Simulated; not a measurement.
Some values are withheld and marked by numbers in brackets.

```json
{"subject": "Lattice dynamics of MgSe (Fm-3m)", "lattice_ang": [[0.0, 2.7541, 2.7541], [2.7541, 0.0, 2.7541], [2.7541, 2.7541, 0.0]], "atoms": [["Mg", 0.0, 0.0, 0.0], ["Se", 0.5, 0.5, 0.5]], "method": "DFT PBE, scalar-relativistic, plane waves, PAW", "program": "unnamed code", "settings_of_one_run": "cutoff 420 eV, 12×12×12 k-mesh, 4×4×4 q-mesh, fixed occupations", "cost": "7 runs, 5.3 min in all on 4 threads of Arm Neoverse V2, shared host (the runs of this entry)", "notes": "The database entry behind the starting cell differs from later determinations by our own check (0.1 to 0.3 % short, probably kX units). These are harmonic frequencies at zero temperature: anharmonic shifts, linewidths and thermal expansion are left out.", "results": {"space_group_after_relaxation_within_0p01_a": "Fm-3m", "volume_per_atom": "20.9 Å³", "gap_on_the_k_mesh": "1.77 eV", "highest_optical_mode_at_the_zone_centre_no_lo_to_term": "172 cm⁻¹", "top_of_the_zone_centre_spectrum_with_the_field": "[1]", "lowest_optical_zone_centre_mode": "172 cm⁻¹", "mean_high_frequency_dielectric_constant": "6.62", "mean_static_dielectric_constant": "19.8", "largest_born_charge_third_of_the_trace": "2.48 e", "lowest_mode_on_the_q_mesh_acoustic_modes_at_gamma_apart": "69.7 cm⁻¹", "highest_frequency_on_the_path_or_at_a_solved_wavevector": "320 cm⁻¹", "zero_point_energy_per_atom": "29.3 meV", "heat_capacity_at_300_k": "23.7 J/(mol atoms K)", "vibrational_entropy_at_300_k": "34.4 J/(mol atoms K)", "debye_temperature_second_moment": "312 K", "imaginary_modes_on_the_4x4x4_q_mesh": "none"}}
```

**Question.** What are the withheld values?

[1] top of the zone-centre spectrum with the field (MgSe (Fm-3m)): 298 cm⁻¹. With the macroscopic field of the longitudinal modes the top of the zone-centre spectrum lies at 298 cm⁻¹, against 172 cm⁻¹ without it.

[Logs are printed without paths, hosts, clocks, repeated set-up lines and the standing remarks that a program may print on its own settings, such as how far it seeks lower states.]

[Hosts, paths, dates, database ids (printed as entryN), source tags and the programs' standing remarks are cut or masked in the printed files.]
